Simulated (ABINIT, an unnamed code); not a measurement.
# A GW run on SnS (Pnma) in ABINIT, with inputs changed

What do changed inputs do to GW on SnS (Pnma)?

Program: ABINIT 10.8.3. Level of theory: PBE and many-body steps on it, plane waves. Results are calculated unless marked as measured.

## Step 1: Starting point

It takes space group Pnma (No. 62, orthorhombic). The conventional cell has a = 11.200 Å, b = 3.987 Å, c = 4.334 Å, α = 90.00°, β = 90.00°, γ = 90.00°. Nearest to Sn lie 3 S at 2.63 to 2.67 Å. Nearest to S lie 3 Sn at 2.63 to 2.67 Å. Farther neighbours and most contacts between anions are not listed.

Coordinates:

```cif
data_structure
_symmetry_space_group_name_H-M 'Pnma'
_symmetry_Int_Tables_number 62
_cell_length_a 11.2000
_cell_length_b 3.9870
_cell_length_c 4.3340
_cell_angle_alpha 90.000
_cell_angle_beta 90.000
_cell_angle_gamma 90.000
_cell_volume 193.53
loop_
_atom_site_label
_atom_site_type_symbol
_atom_site_symmetry_multiplicity
_atom_site_Wyckoff_symbol
_atom_site_fract_x
_atom_site_fract_y
_atom_site_fract_z
_atom_site_occupancy
Sn1 Sn 4 c 0.11940 0.25000 0.11980 1
S1 S 4 c 0.85080 0.25000 0.47930 1
```

The cell and positions come from the Crystallography Open Database and are kept as given unless a step says otherwise.

## Step 2: Screening, 1×4×4 mesh, 184 bands, screening to 114.3 eV

This step: ABINIT 10.8.3; RPA screening on PBE, plane waves, norm-conserving pseudopotentials.

The RPA dielectric matrix is built and inverted for each q.

Contents of run.abi:

```
acell 3*1.0 Angstrom
rprim 
  11.200000000000 0.000000000000 0.000000000000
  0.000000000000 3.987000000000 0.000000000000
  0.000000000000 0.000000000000 4.334000000000
ntypat 2
znucl 50 16
natom 8
typat 1 1 1 1 2 2 2 2
xred 
  0.119400000000 0.250000000000 0.119800000000
  0.380600000000 0.750000000000 0.619800000000
  0.619400000000 0.250000000000 0.380200000000
  0.880600000000 0.750000000000 0.880200000000
  0.850800000000 0.250000000000 0.479300000000
  0.649200000000 0.750000000000 0.979300000000
  0.350800000000 0.250000000000 0.020700000000
  0.149200000000 0.750000000000 0.520700000000
pp_dirpath "pseudos"
pseudos "Sn.upf, S.upf"
ecut 38
ngkpt 1 4 4
nshiftk 1
shiftk 0 0 0
kptopt 1
chksymbreak 0
istwfk *1
occopt 1
irdwfk 1
optdriver 3
nband 184
ecuteps 4.2
inclvkb 2
awtr 1
symchi 1
indata_prefix "in"
outdata_prefix "out"
tmpdata_prefix "tmp"
```

Started as:

```console
$ OMP_NUM_THREADS=1 mpirun -n 8 abinit run.abi > log
```

The log of the run:

```text
.Version 10.8.3 of ABINIT. v10.8.2 released Aug 2026.

 Symmetries : space group Pn m a (# 62); Bravais oP (primitive ortho.)
[... echo of the input left out ...]
== DATASET  1 ==================================================================
-   mpi_nproc: 8, omp_nthreads: 1 (-1 if OMP is not activated)

--- !DatasetInfo
iteration_state: {dtset: 1, }
dimensions: {natom: 8, nkpt: 9, mband: 184, nsppol: 1, nspinor: 1, nspden: 1, mpw: 14643, }
cutoff_energies: {ecut:  38.0, pawecutdg:  -1.0, }
electrons: {nelect:   1.12000000E+02, charge:   0.00000000E+00, occopt:   1.00000000E+00, tsmear:   1.00000000E-02, }

 SCREENING: Calculation of the susceptibility and dielectric matrices

 Based on a program developped by R.W. Godby, V. Olevano, G. Onida, and L. Reining.
 Incorporated in ABINIT by V. Olevano, G.-M. Rignanese, and M. Torrent.
.Using double precision arithmetic ; gwpc =  8

[... cell and pseudopotentials left out ...]
--------------------------------------------------------------------------------

 ==== K-mesh for the wavefunctions ====
 Number of points in the irreducible wedge :     9
[... list of points left out ...]
 Together with  8 symmetry operations and time-reversal symmetry
 yields    16 points in the full Brillouin Zone.

 ==== Q-mesh for the screening function ====
 Number of points in the irreducible wedge :     9
[... list of points left out ...]
 Together with  8 symmetry operations and time-reversal symmetry
 yields    16 points in the full Brillouin Zone.

 setmesh: FFT mesh size selected  =    90x   30x   36
          total number of points  =        97200

 vcoul_init : cutoff-mode = AUXILIARY_FUNCTION
 q-points for optical limit:   1
     1)      0.000010    0.000020    0.000030

- screening: taking advantage of time-reversal symmetry
- Maximum band index for partially occupied states nbvw = 56
- Remaining bands to be divided among processors   nbcw = 128
- Number of bands treated by each node ~16

 Number of electrons calculated from density =  112.0000; Expected =  112.0000
 average of density, n =  0.085757
 r_s =    1.4067
 omega_plasma =   28.2481 [eV]

 calculating chi0 at frequencies [eV] :
  1    0.000000E+00    0.000000E+00
  2    0.000000E+00    2.824813E+01

--------------------------------------------------------------------------------
  q-point number  1        q = ( 0.000000, 0.000000, 0.000000) [r.l.u.]
--------------------------------------------------------------------------------
[... chi0 elements left out ...]
 For q-point:  0.000010 0.000020 0.000030
  dielectric constant =  13.1335
  dielectric constant without local fields =  15.0220

  Average fulfillment of the sum rule on Im[epsilon] for q-point    1 :     43.01  [%]
[... wings left out ...]
  q-point number  2        q = ( 0.000000, 0.250000, 0.000000) [r.l.u.]
--------------------------------------------------------------------------------
[... chi0 elements left out ...]
  Average fulfillment of the sum rule on Im[epsilon] for q-point    2 :     45.46  [%]

 [... 7 further q-points ...]
```

Wall time 2.8 min (8 MPI ranks of AMD EPYC 9R45, shared host); peak memory 10 GiB; 22 min of CPU time.

This step gave:

| Item | Value |
| --- | --- |
| ε∞ with local fields, on this mesh, along the program's q direction | 13.13 |
| the same without local fields | 15.02 |
| plasma frequency | 28.25 eV |
| plane waves in the screening matrix | 531 |

Local fields lower ε∞ by 13 %. On a Γ-centred mesh this coarse the value itself is usually too large, while a short band sum pulls it down.

## Step 3: Base

The self-energy is evaluated for the states that the input lists, and the levels follow from it, in one-shot runs by the linearised quasiparticle equation.

This step: G0W0 on PBE, plane waves, norm-conserving pseudopotentials.

Changes to run.abi since step 2:

```diff
@@ -29,8 +29,19 @@
 irdwfk 1
-optdriver 3
+optdriver 4
 nband 184
+gwcalctyp 0
+ecutsigx 38
+symsigma 1
+nkptgw 3
+kptgw 
+  0.0000000000 0.0000000000 0.5000000000
+  0.0000000000 0.0000000000 0.0000000000
+  0.0000000000 0.2500000000 0.0000000000
+bdgw 
+  55 58
+  55 58
+  55 58
 ecuteps 4.2
-inclvkb 2
-awtr 1
-symchi 1
+irdscr 1
+ppmodel 1
 indata_prefix "in"
```

The log of the run:

```text
.Version 10.8.3 of ABINIT. v10.8.2 released Aug 2026.

 Symmetries : space group Pn m a (# 62); Bravais oP (primitive ortho.)
[... echo of the input left out ...]
== DATASET  1 ==================================================================
-   mpi_nproc: 8, omp_nthreads: 1 (-1 if OMP is not activated)

--- !DatasetInfo
iteration_state: {dtset: 1, }
dimensions: {natom: 8, nkpt: 9, mband: 184, nsppol: 1, nspinor: 1, nspden: 1, mpw: 14643, }
cutoff_energies: {ecut:  38.0, pawecutdg:  -1.0, }
electrons: {nelect:   1.12000000E+02, charge:   0.00000000E+00, occopt:   1.00000000E+00, tsmear:   1.00000000E-02, }

 SIGMA: Calculation of the GW corrections

 Based on a program developped by R.W. Godby, V. Olevano, G. Onida, and L. Reining.
 Incorporated in ABINIT by V. Olevano, G.-M. Rignanese, and M. Torrent.
.Using double precision arithmetic ; gwpc =  8

[... cell and pseudopotentials left out ...]
--------------------------------------------------------------------------------

 ==== K-mesh for the wavefunctions ====
 Number of points in the irreducible wedge :     9
[... list of points left out ...]
 Together with  8 symmetry operations and time-reversal symmetry
 yields    16 points in the full Brillouin Zone.

 ==== Q-mesh for screening function ====
 Number of points in the irreducible wedge :     9
[... list of points left out ...]
 Together with  8 symmetry operations and time-reversal symmetry
 yields    16 points in the full Brillouin Zone.

 vcoul_init : cutoff-mode = AUXILIARY_FUNCTION
 q-points for optical limit:   1
     1)      0.000010    0.000020    0.000030
 setmesh: FFT mesh size selected  =   128x   50x   54
          total number of points  =       345600

 Number of electrons calculated from density =  112.0000; Expected =  112.0000
 average of density, n =  0.085757
 r_s =    1.4067
 omega_plasma =   28.2481 [eV]

 === KS Band Gaps ===
  >>>> For spin  1
   Minimum direct gap =   1.4178 [eV], located at k-point      :   0.0000  0.2500  0.0000
   Fundamental gap    =   1.0279 [eV], Top of valence bands at :   0.0000  0.0000  0.5000
                                       Bottom of conduction at :   0.0000  0.0000  0.0000
 SIGMA fundamental parameters:
 PLASMON POLE MODEL  1
 number of plane-waves for SigmaX                14641
 number of plane-waves for SigmaC and W            531
 number of plane-waves for wavefunctions         14641
 number of bands                                   184
 number of independent spin polarizations            1
 number of spinorial components                      1
 number of k-points in IBZ                           9
 number of q-points in IBZ                           9
 number of symmetry operations                       8
 number of k-points in BZ                           16
 number of q-points in BZ                           16
 number of frequencies for dSigma/dE                 9
 frequency step for dSigma/dE [eV]                0.25
 number of omega for Sigma on real axis              0
 max omega for Sigma on real axis  [eV]           0.00
 zcut for avoiding poles [eV]                     0.10

 EPSILON^-1 parameters (SCR file):
 dimension of the eps^-1 matrix on file            531
 dimension of the eps^-1 matrix used               531
 number of plane-waves for wavefunctions         14641
 number of bands                                   184
 number of q-points in IBZ                           9
 number of frequencies                               2
 number of real frequencies                          1
 number of imag frequencies                          1

 matrix elements of self-energy operator (all in [eV])

 Perturbative Calculation

--- !SelfEnergy_ee
iteration_state: {dtset: 1, }
kpoint     : [   0.000,    0.000,    0.500, ]
spin       : 1
KS_gap     :    1.593
QP_gap     :    1.859
Delta_QP_KS:    0.266
data: !SigmaeeData |
     Band     E0 <VxcDFT>   SigX SigC(E0)      Z dSigC/dE  Sig(E)    E-E0       E
       55   6.425 -13.141 -13.819   0.882   0.787  -0.271 -12.980   0.160   6.585
       56   6.425 -13.141 -13.819   0.882   0.787  -0.271 -12.980   0.160   6.585
       57   8.019 -11.387  -7.920  -2.934   0.799  -0.251 -10.961   0.426   8.445
       58   8.019 -11.387  -7.920  -2.934   0.799  -0.251 -10.961   0.426   8.445

--- !SelfEnergy_ee
iteration_state: {dtset: 1, }
kpoint     : [   0.000,    0.000,    0.000, ]
spin       : 1
KS_gap     :    1.473
QP_gap     :    1.942
Delta_QP_KS:    0.469
data: !SigmaeeData |
     Band     E0 <VxcDFT>   SigX SigC(E0)      Z dSigC/dE  Sig(E)    E-E0       E
       55   5.718 -12.859 -15.107   2.116   0.772  -0.296 -12.961  -0.102   5.615
       56   5.980 -13.082 -15.043   1.926   0.773  -0.294 -13.109  -0.028   5.953
[...]
--- !SelfEnergy_ee
iteration_state: {dtset: 1, }
kpoint     : [   0.000,    0.250,    0.000, ]
spin       : 1
KS_gap     :    1.418
QP_gap     :    1.680
Delta_QP_KS:    0.262
data: !SigmaeeData |
     Band     E0 <VxcDFT>   SigX SigC(E0)      Z dSigC/dE  Sig(E)    E-E0       E
[...]
56   6.269 -13.388 -14.585   1.306   0.781  -0.280 -13.303   0.085   6.354
       57   7.687 -10.739  -7.294  -3.010   0.798  -0.253 -10.392   0.347   8.034
       58   7.944 -10.945  -6.849  -3.493   0.799  -0.252 -10.463   0.482   8.426

== END DATASET(S) ==============================================================
================================================================================

 -outvars: echo values of variables after computation  --------
           etotal      0.0000000000E+00
            nband         184
             nkpt           9
          spgroup          62
 [... the other variables as echoed above ...]

 Calculation completed.
```

The job ended after 38 s (8 MPI ranks; peak memory 6 GiB).

This step gave:

```
G0W0 gap on the points computed              : 1.310 eV
starting gap on the mesh                     : 1.028 eV
k of the valence top                         : 0, 0, 0.5
k of the conduction bottom                   : 0, 0, 0
Z at the valence top                         : 0.787
Z at the conduction bottom                   : 0.799
least direct G0W0 gap on the computed points : 1.680 eV
```

The gap on the mesh goes from 1.03 eV to 1.31 eV, a correction of +0.28 eV.

## Step 4: Broadening of the poles

Changes to run.abi since step 3:

```diff
@@ -46,2 +46,3 @@
 ppmodel 1
+zcut 0.5 eV
 indata_prefix "in"
```

The log of the run:

```text
.Version 10.8.3 of ABINIT. v10.8.2 released Aug 2026.

 Symmetries : space group Pn m a (# 62); Bravais oP (primitive ortho.)
[... echo of the input left out ...]
== DATASET  1 ==================================================================
-   mpi_nproc: 8, omp_nthreads: 1 (-1 if OMP is not activated)

--- !DatasetInfo
iteration_state: {dtset: 1, }
dimensions: {natom: 8, nkpt: 9, mband: 184, nsppol: 1, nspinor: 1, nspden: 1, mpw: 14643, }
cutoff_energies: {ecut:  38.0, pawecutdg:  -1.0, }
electrons: {nelect:   1.12000000E+02, charge:   0.00000000E+00, occopt:   1.00000000E+00, tsmear:   1.00000000E-02, }

 SIGMA: Calculation of the GW corrections

 Based on a program developped by R.W. Godby, V. Olevano, G. Onida, and L. Reining.
 Incorporated in ABINIT by V. Olevano, G.-M. Rignanese, and M. Torrent.
.Using double precision arithmetic ; gwpc =  8

[... cell and pseudopotentials left out ...]
--------------------------------------------------------------------------------

 ==== K-mesh for the wavefunctions ====
 Number of points in the irreducible wedge :     9
[... list of points left out ...]
 Together with  8 symmetry operations and time-reversal symmetry
 yields    16 points in the full Brillouin Zone.

 ==== Q-mesh for screening function ====
 Number of points in the irreducible wedge :     9
[... list of points left out ...]
 Together with  8 symmetry operations and time-reversal symmetry
 yields    16 points in the full Brillouin Zone.

 vcoul_init : cutoff-mode = AUXILIARY_FUNCTION
 q-points for optical limit:   1
     1)      0.000010    0.000020    0.000030
 setmesh: FFT mesh size selected  =   128x   50x   54
          total number of points  =       345600

 Number of electrons calculated from density =  112.0000; Expected =  112.0000
[...]
number of plane-waves for wavefunctions         14641
 number of bands                                   184
 number of q-points in IBZ                           9
 number of frequencies                               2
 number of real frequencies                          1
 number of imag frequencies                          1

 matrix elements of self-energy operator (all in [eV])

 Perturbative Calculation

--- !SelfEnergy_ee
iteration_state: {dtset: 1, }
kpoint     : [   0.000,    0.000,    0.500, ]
spin       : 1
KS_gap     :    1.593
QP_gap     :    1.859
Delta_QP_KS:    0.265
data: !SigmaeeData |
     Band     E0 <VxcDFT>   SigX SigC(E0)      Z dSigC/dE  Sig(E)    E-E0       E
       55   6.425 -13.141 -13.819   0.882   0.787  -0.271 -12.980   0.160   6.585
       56   6.425 -13.141 -13.819   0.882   0.787  -0.271 -12.980   0.160   6.585
       57   8.019 -11.387  -7.920  -2.934   0.799  -0.251 -10.961   0.426   8.444
[...]
--- !SelfEnergy_ee
iteration_state: {dtset: 1, }
kpoint     : [   0.000,    0.000,    0.000, ]
spin       : 1
KS_gap     :    1.473
QP_gap     :    1.942
Delta_QP_KS:    0.469
data: !SigmaeeData |
     Band     E0 <VxcDFT>   SigX SigC(E0)      Z dSigC/dE  Sig(E)    E-E0       E
[...]
--- !SelfEnergy_ee
iteration_state: {dtset: 1, }
kpoint     : [   0.000,    0.250,    0.000, ]
spin       : 1
KS_gap     :    1.418
QP_gap     :    1.680
Delta_QP_KS:    0.262
data: !SigmaeeData |
     Band     E0 <VxcDFT>   SigX SigC(E0)      Z dSigC/dE  Sig(E)    E-E0       E
[...]
57   7.687 -10.739  -7.294  -3.010   0.798  -0.253 -10.392   0.347   8.034
       58   7.944 -10.945  -6.849  -3.493   0.799  -0.252 -10.463   0.482   8.426

== END DATASET(S) ==============================================================
================================================================================

 -outvars: echo values of variables after computation  --------
           etotal      0.0000000000E+00
            nband         184
             nkpt           9
          spgroup          62
 [... the other variables as echoed above ...]

 Calculation completed.
```

The job ended after 38 s (8 MPI ranks; peak memory 6 GiB; 5.1 min of CPU time).

Numbers from this step:

```
G0W0 gap on the points computed              : 1.310 eV
starting gap on the mesh                     : 1.028 eV
k of the valence top                         : 0, 0, 0.5
k of the conduction bottom                   : 0, 0, 0
Z at the valence top                         : 0.787
Z at the conduction bottom                   : 0.799
least direct G0W0 gap on the computed points : 1.680 eV
```

Against G0W0 in ABINIT (1×4×4 mesh, 184 bands, screening to 114.3 eV, Godby-Needs plasmon pole), the gap moves by +0.000 eV.

[end of part 1 of 2]

[Paths, hosts, dates, memory and timing lines, banners, echoed tables and standing remarks are left out of the program output.]

[Logs are printed without paths, hosts, clocks, repeated set-up lines and the standing remarks that a program may print on its own settings, such as how far it seeks lower states.]

[Runs of the session that timed out or met a known fault of the program may be left out.]

[Hosts, paths, dates, database ids (printed as entryN), source tags and the programs' standing remarks are cut or masked in the printed files.]

[G0W0 gaps are taken among the corrected bands and points alone; a level outside them can change the order at an edge.]

[Where the unnamed code stands beside ABINIT at settings called matched, ABINIT's density can come from a denser mesh and the files from another edition; pairs whose starting gaps differed by over 0.03 eV were left out, so agreement reads better than it is.]
